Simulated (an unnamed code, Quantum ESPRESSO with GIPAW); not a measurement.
# Geometry and NMR shieldings of AlH3

Shieldings are sensitive to bond lengths. How much do they change when the atoms of AlH3 are relaxed?

Main program and level: unnamed code; DFT, PBE-D3(BJ), plane-wave PAW, default files, scalar-relativistic, relaxation.

### 1. The starting structure

It takes space group R-3c (No. 167, trigonal). The conventional cell has a = 4.449 Å, b = 4.449 Å, c = 11.804 Å, α = 90.00°, β = 90.00°, γ = 120.00°. Nearest to Al lie 6 H at 1.72 Å. Nearest to H lie 2 Al at 1.72 Å. Farther neighbours are not listed.

As a file:

```cif
data_structure
_symmetry_space_group_name_H-M 'P 1'
_symmetry_Int_Tables_number 1
_cell_length_a 4.6989
_cell_length_b 4.6989
_cell_length_c 4.6989
_cell_angle_alpha 56.516
_cell_angle_beta 56.516
_cell_angle_gamma 56.516
_cell_volume 67.45
loop_
_atom_site_label
_atom_site_type_symbol
_atom_site_fract_x
_atom_site_fract_y
_atom_site_fract_z
_atom_site_occupancy
Al1 Al 0.00000 0.00000 0.00000 1
Al2 Al 0.50000 0.50000 0.50000 1
H3 H 0.87800 0.25000 0.62200 1
H4 H 0.25000 0.62200 0.87800 1
H5 H 0.62200 0.87800 0.25000 1
H6 H 0.12200 0.75000 0.37800 1
H7 H 0.75000 0.37800 0.12200 1
H8 H 0.37800 0.12200 0.75000 1
```

The unnamed code does the relaxation; the shieldings come from Quantum ESPRESSO with GIPAW.

### 2. A first single point

This run solves the electrons self-consistently at fixed geometry.

input.yaml

```yaml
crystal:
  lattice:
    - [2.22465, 1.2844022764, 3.9345666667]
    - [-2.22465, 1.2844022764, 3.9345666667]
    - [0.0, -2.5688045527, 3.9345666667]
  atoms:
    - { symbol: Al, position: [0.0, 0.0, 0.0] }
    - { symbol: Al, position: [0.5, 0.5, 0.5] }
    - { symbol: H, position: [0.878, 0.25, 0.622] }
    - { symbol: H, position: [0.25, 0.622, 0.878] }
    - { symbol: H, position: [0.622, 0.878, 0.25] }
    - { symbol: H, position: [0.122, 0.75, 0.378] }
    - { symbol: H, position: [0.75, 0.378, 0.122] }
    - { symbol: H, position: [0.378, 0.122, 0.75] }
kpoints:
  mp_grid: { grid: [6, 6, 6] }
scf:
  occupations: { method: fermi_dirac, width: 0.02 }
hamiltonian:
  xc: pbe
output:
  forces: true
  stress: true
  efg: { quadrupole_moments_barn: { Al: 0.1466, H: 0.00285783 } }
```

Started as:

```
dft run input.yaml --threads 4 --pin off --max-ram 8192MiB --backend cpu --events-out ev --progress --plain --runs-dir out
```

Numbers of over 12 decimals in the logs are rounded to 6 here.

Log:

```text
Engine: dft, aarch64-unknown-linux-gnu
Pseudopotentials: kind: paw
Pseudopotential: Al, paw, valence charge 3, recommended cutoff 420 eV (normal), Al.paw
Pseudopotential: H, paw, valence charge 1, recommended cutoff 420 eV (normal), H.paw
Functional definition: PBE
  parameter kappa = 0.804
  parameter beta = 0.066725
  exchange = pbe_x(kappa = kappa, mu = beta*pi^2/3)
  correlation = pbe_c(beta = beta)
Crystal: 8 atoms, lattice volume = 67.454 Å³
Basis set: ecut = 420 eV, 1309 PW (Γ), exchange–correlation on 64×64×64 points (8 copies of the dense FFT grid, shifted against one another)
Bands: 14, of which v1, the nominal top of the filled ones, is band 6 counted from 1 (5 counted from 0)
Symmetry: 12 space group operations
Space group: R-3c (ITA 167), of the structure as read, at distance tolerance 4.1e-5 Å
k-points: 32 of 216
Non-local potential: Al, projectors of the file, l = 0: 2, l = 1: 2, l = 2: 1
Non-local potential: H, projectors of the file, l = 0: 2, l = 1: 1
PAW form: soft (Blöchl's): semilocal exchange-correlation on the pseudo side does not see the compensation charge
PAW one-centre angular grid: Al, 110 points (default); XC on 64 Gauss nodes
PAW one-centre angular grid: H, 110 points (default); XC on 64 Gauss nodes
Initial density: superposition of atomic densities (neutral atoms: chi_scale 0, normalization atom), corrected by the library's trained network
Initial wavefunctions: pseudopotential atomic-orbital guess
Functional: x = pbe(κ = 0.804, μ = 0.219515), c = pbe(β = 0.066725)
SCF iter   1: F=—  HF=-1170.256223 eV  |F-HF|=—  |Δ(HF+E_count)|=         —  Δρ=6.60e-4  dr2=1.18e-4  ethr=1.77e-3  ⟨swp⟩=6.1  Hψ=3008  notcnv=0
preconditioner: auto → none  [insulator: Δε(μ)=2.309 eV  Ē_g=11.346 eV  σ=0.020 eV  W_gap=1.00  n_scr=14 (ndim 8)  ℏωp=15.7 eV  f_vac=0.000  D(μ)=0.00/eV (n_scr^D=0)  ε∞_Penn≈2.9]
SCF iter   2: F=—  HF=-1170.256957 eV  |F-HF|=—  |Δ(HF+E_count)|=   7.34e-4  Δρ=3.45e-4  dr2=2.63e-5  ethr=9.82e-7  ⟨swp⟩=2.1  Hψ=947  notcnv=0  defer=37
SCF iter   3: F=—  HF=-1170.257199 eV  |F-HF|=—  |Δ(HF+E_count)|=   2.42e-4  Δρ=5.37e-5  dr2=1.09e-6  ethr=2.19e-7  ⟨swp⟩=2.0  Hψ=565  notcnv=0  defer=12
automatic band count: iteration 3 solves 13 bands in place of 14: the levels show a gap, and the empty bands left out lie too high to hold charge; the band table lists the bands solved (type scf.n_extra_bands for more)
SCF iter   4: F=—  HF=-1170.257201 eV  |F-HF|=—  |Δ(HF+E_count)|=   2.57e-6  Δρ=1.67e-5  dr2=1.36e-7  ethr=9.09e-9  ⟨swp⟩=2.6  Hψ=553  notcnv=0  defer=12
iter 5 did not close the SCF: its close was put off for the readings that it lacked (scf_convergence_deferred on its scf_iter line)
SCF iter   5: F=-1170.257201 eV  HF=-1170.257201 eV  |F-HF|=1.32e-9  |Δ(HF+E_count)|=   6.62e-8  Δρ=2.17e-6  dr2=2.04e-9  ethr=1.14e-9  ⟨swp⟩=2.8  Hψ=568  notcnv=0  defer=12
SCF iter   6: F=-1170.257201 eV  HF=-1170.257201 eV  |F-HF|=3.64e-12  |Δ(HF+E_count)|=   1.56e-9  Δρ=1.95e-7  dr2=1.70e-11  ethr=1.70e-11  ⟨swp⟩=1.2  Hψ=1111  notcnv=0
SCF 1 converged in 6 iterations: F = -1170.257201 eV  dr2 = 1.70e-11
[...]
SCF converged after 6 iterations
Free energy (F): -1170.257201 eV
Harris-Foulkes:  -1170.257201 eV  (|F-HF|=3.64e-12)
Internal energy: -1170.257201 eV  (E = F + TS)
E sigma→0 (E₀):  -1170.257201 eV
Fermi energy:    2.265486 eV
--- Per-component energies (eV) ---
  E_band       = -24.808356
  E_kinetic    = 133.343373
  E_local      = -94.378807  (includes V_loc(G=0)·N_el)
  E_nonlocal   = 28.374198
  E_hartree    = 24.364519
  E_xc         = -134.927565
  E_vxc        = -129.579406  (∫ρ·V_xc dr)
  E_paw        = -937.865401  (= ΣΔE_a)
  E_vpaw       = -11.289009  (= ΣTr[D̂ρ^β])
  E_aug_tail   = -0.007769  (compensation charges beyond the density's cutoff)
  E_ewald      = -189.159750
  E_smearing   = -0.000000  (= −TS)
  E_closure    = 0.000000  (closes the sum)
  Σ components = -1170.257201   (vs F -1170.257201, Δ=0.00e0)
--- Forces (eV/Å), atoms counted from 1 ---
  atom   1  Al     0.00000000     0.00000000     0.00000000
  atom   2  Al     0.00000000     0.00000000    -0.00000000
  atom   3  H      0.01721694     0.02982061    -0.00000000
  atom   4  H      0.01721694    -0.02982061     0.00000000
  atom   5  H     -0.03443388    -0.00000000     0.00000000
  atom   6  H     -0.01721694    -0.02982061     0.00000000
  atom   7  H     -0.01721694     0.02982061    -0.00000000
  atom   8  H      0.03443388     0.00000000     0.00000000
  max |Σ_I F_I| component: 6.94e-18 eV/Å
--- Stress (GPa, compression-positive) ---
        1.273123      -0.000000       0.000000
        0.000000       1.273123      -0.000000
        0.000000      -0.000000       1.041114
  P = ⅓ Tr σ = 1.1958 GPa (11.958 kbar)
--- PAW observables at the nuclei: V_zz in 10²¹ V/m², potentials from the cell's mean, atoms counted from 1 ---
  atom   1  Al V_zz =    -0.015153   η = 0.0000   by run symmetry: allowed   C_q = -0.0537 MHz
            electrostatic potential = -1223.477328 V   contact ρ = none
  atom   2  Al V_zz =    -0.015153   η = 0.0000   by run symmetry: allowed   C_q = -0.0537 MHz
            electrostatic potential = -1223.477328 V   contact ρ = none
  atom   3  H  V_zz =    +1.290060   η = 0.1525   by run symmetry: allowed   C_q = +0.0891 MHz
            electrostatic potential = -39.049541 V   contact ρ = none
  atom   4  H  V_zz =    +1.290060   η = 0.1525   by run symmetry: allowed   C_q = +0.0891 MHz
            electrostatic potential = -39.049541 V   contact ρ = none
  atom   5  H  V_zz =    +1.290060   η = 0.1525   by run symmetry: allowed   C_q = +0.0891 MHz
            electrostatic potential = -39.049541 V   contact ρ = none
  atom   6  H  V_zz =    +1.290060   η = 0.1525   by run symmetry: allowed   C_q = +0.0891 MHz
            electrostatic potential = -39.049541 V   contact ρ = none
  atom   7  H  V_zz =    +1.290060   η = 0.1525   by run symmetry: allowed   C_q = +0.0891 MHz
            electrostatic potential = -39.049541 V   contact ρ = none
  atom   8  H  V_zz =    +1.290060   η = 0.1525   by run symmetry: allowed   C_q = +0.0891 MHz
            electrostatic potential = -39.049541 V   contact ρ = none
```

Elapsed: 0.61 s, on 4 threads of Arm Neoverse V2, shared host; peak memory 0.33 GiB; 1.7 s of CPU time.

| Item | Value |
| --- | --- |
| free energy | -1170.2572 eV |
| Fermi energy | 2.265 eV |
| gap by band count | 2.306 eV |
| electrons | 12 |
| symmetry operations | 12 |
| pressure | 1.196 GPa |

The run ends at a pressure of 1.20 GPa, with forces up to 0.034 eV/Å.

### 3. Relaxation

The free atoms are relaxed at fixed cell.

input.yaml, as its differences from that of step 2:

```diff
@@ -17,8 +17,14 @@
 scf:
-  occupations: { method: fermi_dirac, width: 0.02 }
+  occupations: { method: fixed }
 hamiltonian:
   xc: pbe
+  dispersion: d3bj
+relax:
+  f_tol: 0.015
+  max_steps: 80
 output:
   forces: true
-  stress: true
-  efg: { quadrupole_moments_barn: { Al: 0.1466, H: 0.00285783 } }
+  write_density: true
+  write_potential: true
+  elf: true
+  volumetric_format: npy
```

Log:

```text
[...]
Crystal: 8 atoms, lattice volume = 67.454 Å³
Basis set: ecut = 420 eV, 1309 PW (Γ), exchange–correlation on 64×64×64 points (8 copies of the dense FFT grid, shifted against one another)
Bands: 14, of which v1, the nominal top of the filled ones, is band 6 counted from 1 (5 counted from 0)
[... 1 set-up line as in the run before ...]
[...]
k-points: 32 of 216
[...]
SCF iter   1: F=—  HF=-1171.130789 eV  |F-HF|=—  |Δ(HF+E_count)|=         —  Δρ=6.59e-4  dr2=1.17e-4  ethr=1.77e-3  ⟨swp⟩=4.7  Hψ=2347  notcnv=0  defer=157
[...]
SCF iter   6: F=-1171.131750 eV  HF=-1171.131750 eV  |F-HF|=3.41e-12  |Δ(HF+E_count)|=   1.33e-9  Δρ=8.08e-8  dr2=1.89e-12  ethr=1.15e-11  ⟨swp⟩=4.2  Hψ=1715  notcnv=0
SCF 1 converged in 6 iterations: F = -1171.131750 eV  dr2 = 1.89e-12
[...]
relax step   1: F+E_penalty+E_count = -1171.13175009 eV  Δ(F+E_penalty+E_count) = +0.000e0 eV  max|allowed force component| = 3.700e-2 eV/Å  Δτ_max = 0.0000 Å  (6 SCF iters, dr2 threshold 5.63e-6 eV, accepted)
[...]
relax step   2: F+E_penalty+E_count = -1171.13343944 eV  Δ(F+E_penalty+E_count) = -1.689e-3 eV  max|allowed force component| = 1.544e-2 eV/Å  Δτ_max = 0.0107 Å  (5 SCF iters, accepted)
[...]
relax step   3: F+E_penalty+E_count = -1171.13378596 eV  Δ(F+E_penalty+E_count) = -3.465e-4 eV  max|allowed force component| = 4.835e-4 eV/Å  Δτ_max = 0.0077 Å  (5 SCF iters, accepted)
NSCF: frozen V_eff on 32 k-points
the band table was solved once a step of the walk had ended and its energy, with any forces and stress, was formed, with the checks that follow a solve (3484 applications of the Hamiltonian). They found nothing against the state; the energy, forces and stress were not computed again (output.eigenvalues in the input reference)
SCF converged after 5 iterations
Free energy (F): -1171.133786 eV
[...]
Internal energy: -1171.133786 eV  (E = F + TS)
E sigma→0 (E₀):  -1171.133786 eV
Fermi energy:    1.078610 eV
[...]
--- Forces (eV/Å), atoms counted from 1 ---
  atom   1  Al     0.00000000     0.00000000    -0.00000000
  atom   2  Al     0.00000000     0.00000000     0.00000000
  atom   3  H     -0.00024177    -0.00041877     0.00000000
  atom   4  H     -0.00024177     0.00041877    -0.00000000
  atom   5  H      0.00048355     0.00000000     0.00000000
  atom   6  H      0.00024177     0.00041877    -0.00000000
  atom   7  H      0.00024177    -0.00041877     0.00000000
  atom   8  H     -0.00048355    -0.00000000     0.00000000
  max |Σ_I F_I| component: 4.34e-19 eV/Å
--- Band table (eV; the first three rows and the last of 32) ---
  k-point 0: bands = [... 2 lower, -0.6254, -0.6254, 1.0063, 1.0063, 3.3968, 7.0596, 7.0596, 7.0954, ... 4 higher]
  k-point 1: bands = [... 2 lower, -1.0809, -0.6857, 0.6747, 0.8410, 4.0196, 6.6477, 6.9015, 7.4101, ... 4 higher]
  k-point 2: bands = [... 2 lower, -0.8529, -0.7163, 0.0462, 0.3282, 4.7024, 5.7584, 7.5398, 8.0221, ... 4 higher]
  k-point 31: bands = [... 2 lower, -0.1327, -0.1327, -0.1327, -0.1327, 6.0124, 6.0124, 9.4886, 9.4886, ... 4 higher]
--- Relaxed structure (3 steps of the walk, 3 accepted, 0 SCFs on fresh bases) ---
  F+E_penalty+E_count = -1171.13378596 eV   max|allowed force component| = 4.835e-4 eV/Å
  atoms:
    - { symbol: Al, position: [0, -2.549884634480948e-19, 1.688259500062622e-19] }
    - { symbol: Al, position: [0.500000, 0.500000, 0.5] }
    - { symbol: H, position: [0.882136, 0.25, 0.617864] }
    - { symbol: H, position: [0.25, 0.617864, 0.882136] }
    - { symbol: H, position: [0.617864, 0.882136, 0.25] }
    - { symbol: H, position: [0.117864, 0.75, 0.382136] }
    - { symbol: H, position: [0.750000, 0.382136, 0.117864] }
    - { symbol: H, position: [0.382136, 0.117864, 0.75] }
```

Elapsed: 1.9 s, on 4 threads; peak memory 0.33 GiB.

Step by step:

```
step  energy less that of the first step (eV)  largest force component (eV/Å)
   1                                   0.0000                          0.0370
   2                                  -0.0017                          0.0154
   3                                  -0.0020                          0.0005
```

The run keeps the 12 symmetry operations that it works with, so distortions that break them were not tested.

The atoms that moved most (Å):

```
atom      dx      dy     dz  length
  H7  -0.009   0.016  0.000   0.018
  H8   0.018   0.000  0.000   0.018
  H4   0.009  -0.016  0.000   0.018
  H6  -0.009  -0.016  0.000   0.018
  H5  -0.018   0.000  0.000   0.018
  H3   0.009   0.016  0.000   0.018
```

Final coordinates:

```xyz
8
Lattice="2.2247 1.2844 3.9346 -2.2247 1.2844 3.9346 0.0000 -2.5688 3.9346" Properties=species:S:1:pos:R:3 pbc="T T T"
Al    0.0000    0.0000    0.0000
Al    0.0000    0.0000    5.9019
H     1.4063   -0.1331    6.8855
H    -0.8184   -1.1513    6.8855
H    -0.5879    1.2844    6.8855
H    -1.4063    0.1331    4.9182
H     0.8184    1.1513    4.9182
H     0.5879   -1.2844    4.9182
```

The relaxation ends 0.3 meV an atom lower, with a largest force component of 4.8e-4 eV/Å.

### 4. Shieldings on the relaxed structure

The current that a uniform magnetic field induces gives the shielding at each nucleus.

pw.x and gipaw.x (a patched development version of Quantum ESPRESSO), PBE, 55 Ry, mesh 6×6×6.

nmr.in

```
&inputgipaw
  job = 'nmr'
  prefix = 'x'
  tmp_dir = './tmp/'
  restart_mode = 'from_scratch'
  verbosity = 'low'
  q_gipaw = 0.01
  spline_ps = .true.
  conv_threshold = 1.0d-14
  use_nmr_macroscopic_shape = .true.
  pawproj(1) = .true.
  pawproj(2) = .true.
/
```

Started as:

```
mpirun -np 4 gipaw.x -nk 4 -in nmr.in > nmr.out
```

Log:

```text
[a note of our patched build left out]

     Parallelizing q-star over 1 images

     IMPORTANT: XC functional enforced from input :
     Exchange-correlation= PBE
                           (   1   4   3   4   0   0   0)
     Any further DFT definition will be discarded
     Please, verify this is what you really want
[...]
projs nearly linearly dependent: l=0  n1,n2= 1, 2  s=  0.99968852
[...]
WARNING: some symmetry operations do not permute x, y and z, so the susceptibility and the shape term are
     wrong: all shieldings move alike (in wurtzite BN nosym gave 13 and 6 ppm more at 3 and 6 points an axis).
     Run pw.x with nosym, and raise the mesh until the susceptibility stays

     alpha_pv=     17.2784 eV

     spline_ps is .false., expect some extrapolation errors

     q-space interpolation up to    66.00 Rydberg

     GIPAW job: nmr
     NMR macroscopic correction: yes
             0.6667          0.0000          0.0000
             0.0000          0.6667          0.0000
             0.0000          0.0000          0.6667
[...]
Atom  4  H   pos: ( -0.174162 -0.245025  1.465344)  para_lq sigma:           0.00
[...]
Total NMR chemical shifts in ppm: ---------------------------------------
     (adopting the Simpson convention for anisotropy and asymmetry)-----------

     Atom  1  Al  pos: (  0.000000  0.000000  0.000000)  Total sigma:         562.24
[...]
Al      1    anisotropy:    -31.31    eta:    0.0000
[...]
Atom  2  Al  pos: (  0.000000  0.000000  1.256009)  Total sigma:         562.24
[...]
Atom  3  H   pos: (  0.299279 -0.028316  1.465344)  Total sigma:          25.46
[...]
H       3    anisotropy:      0.59    eta:    0.4712
[...]
Atom  4  H   pos: ( -0.174162 -0.245025  1.465344)  Total sigma:          25.46
[...]
Atom  5  H   pos: ( -0.125117  0.273342  1.465344)  Total sigma:          25.46
[...]
Atom  6  H   pos: ( -0.299279  0.028316  1.046674)  Total sigma:          25.46
[...]
Atom  7  H   pos: (  0.174162  0.245025  1.046674)  Total sigma:          25.46
[...]
Atom  8  H   pos: (  0.125117 -0.273342  1.046674)  Total sigma:          25.46
[...]
```

Before and after, with the shape term (2.7 ppm in this log) taken off:

```
site  atom no.  mean bond before (Å)  after (Å)  σ_iso before (ppm)  after (ppm)
  Al         1                 1.715      1.721               561.4        559.5
   H         3                 1.715      1.721               22.84        22.74
```

### 5. Outcome

| Item | Value |
| --- | --- |
| σ_iso of Al | 559.5 ppm |
| σ_iso of H | 22.74 ppm |

**Reading.** The largest change of shielding is -1.9 ppm, on Al. The largest move of an atom is 0.018 Å in the cell's frame. Hydrogen's values are less sure: the bulk susceptibility matters on its narrow scale, and it is treated as a fixed classical nucleus at 0 K. This build of gipaw.x prints that it is not audited and that its numbers are no references by themselves. The session's other runs are not shown; 0 of its 12 runs failed.

[Banner, clock, file and message-heading lines were taken out of the pw.x and gipaw.x logs.]

[Logs are printed without paths, hosts, clocks, repeated set-up lines and the standing remarks that a program may print on its own settings, such as how far it seeks lower states.]

[Hosts, paths, dates, database ids (printed as entryN), source tags and the programs' standing remarks are cut or masked in the printed files.]

[This study's Quantum ESPRESSO runs used a patched development version (8.0dev).]
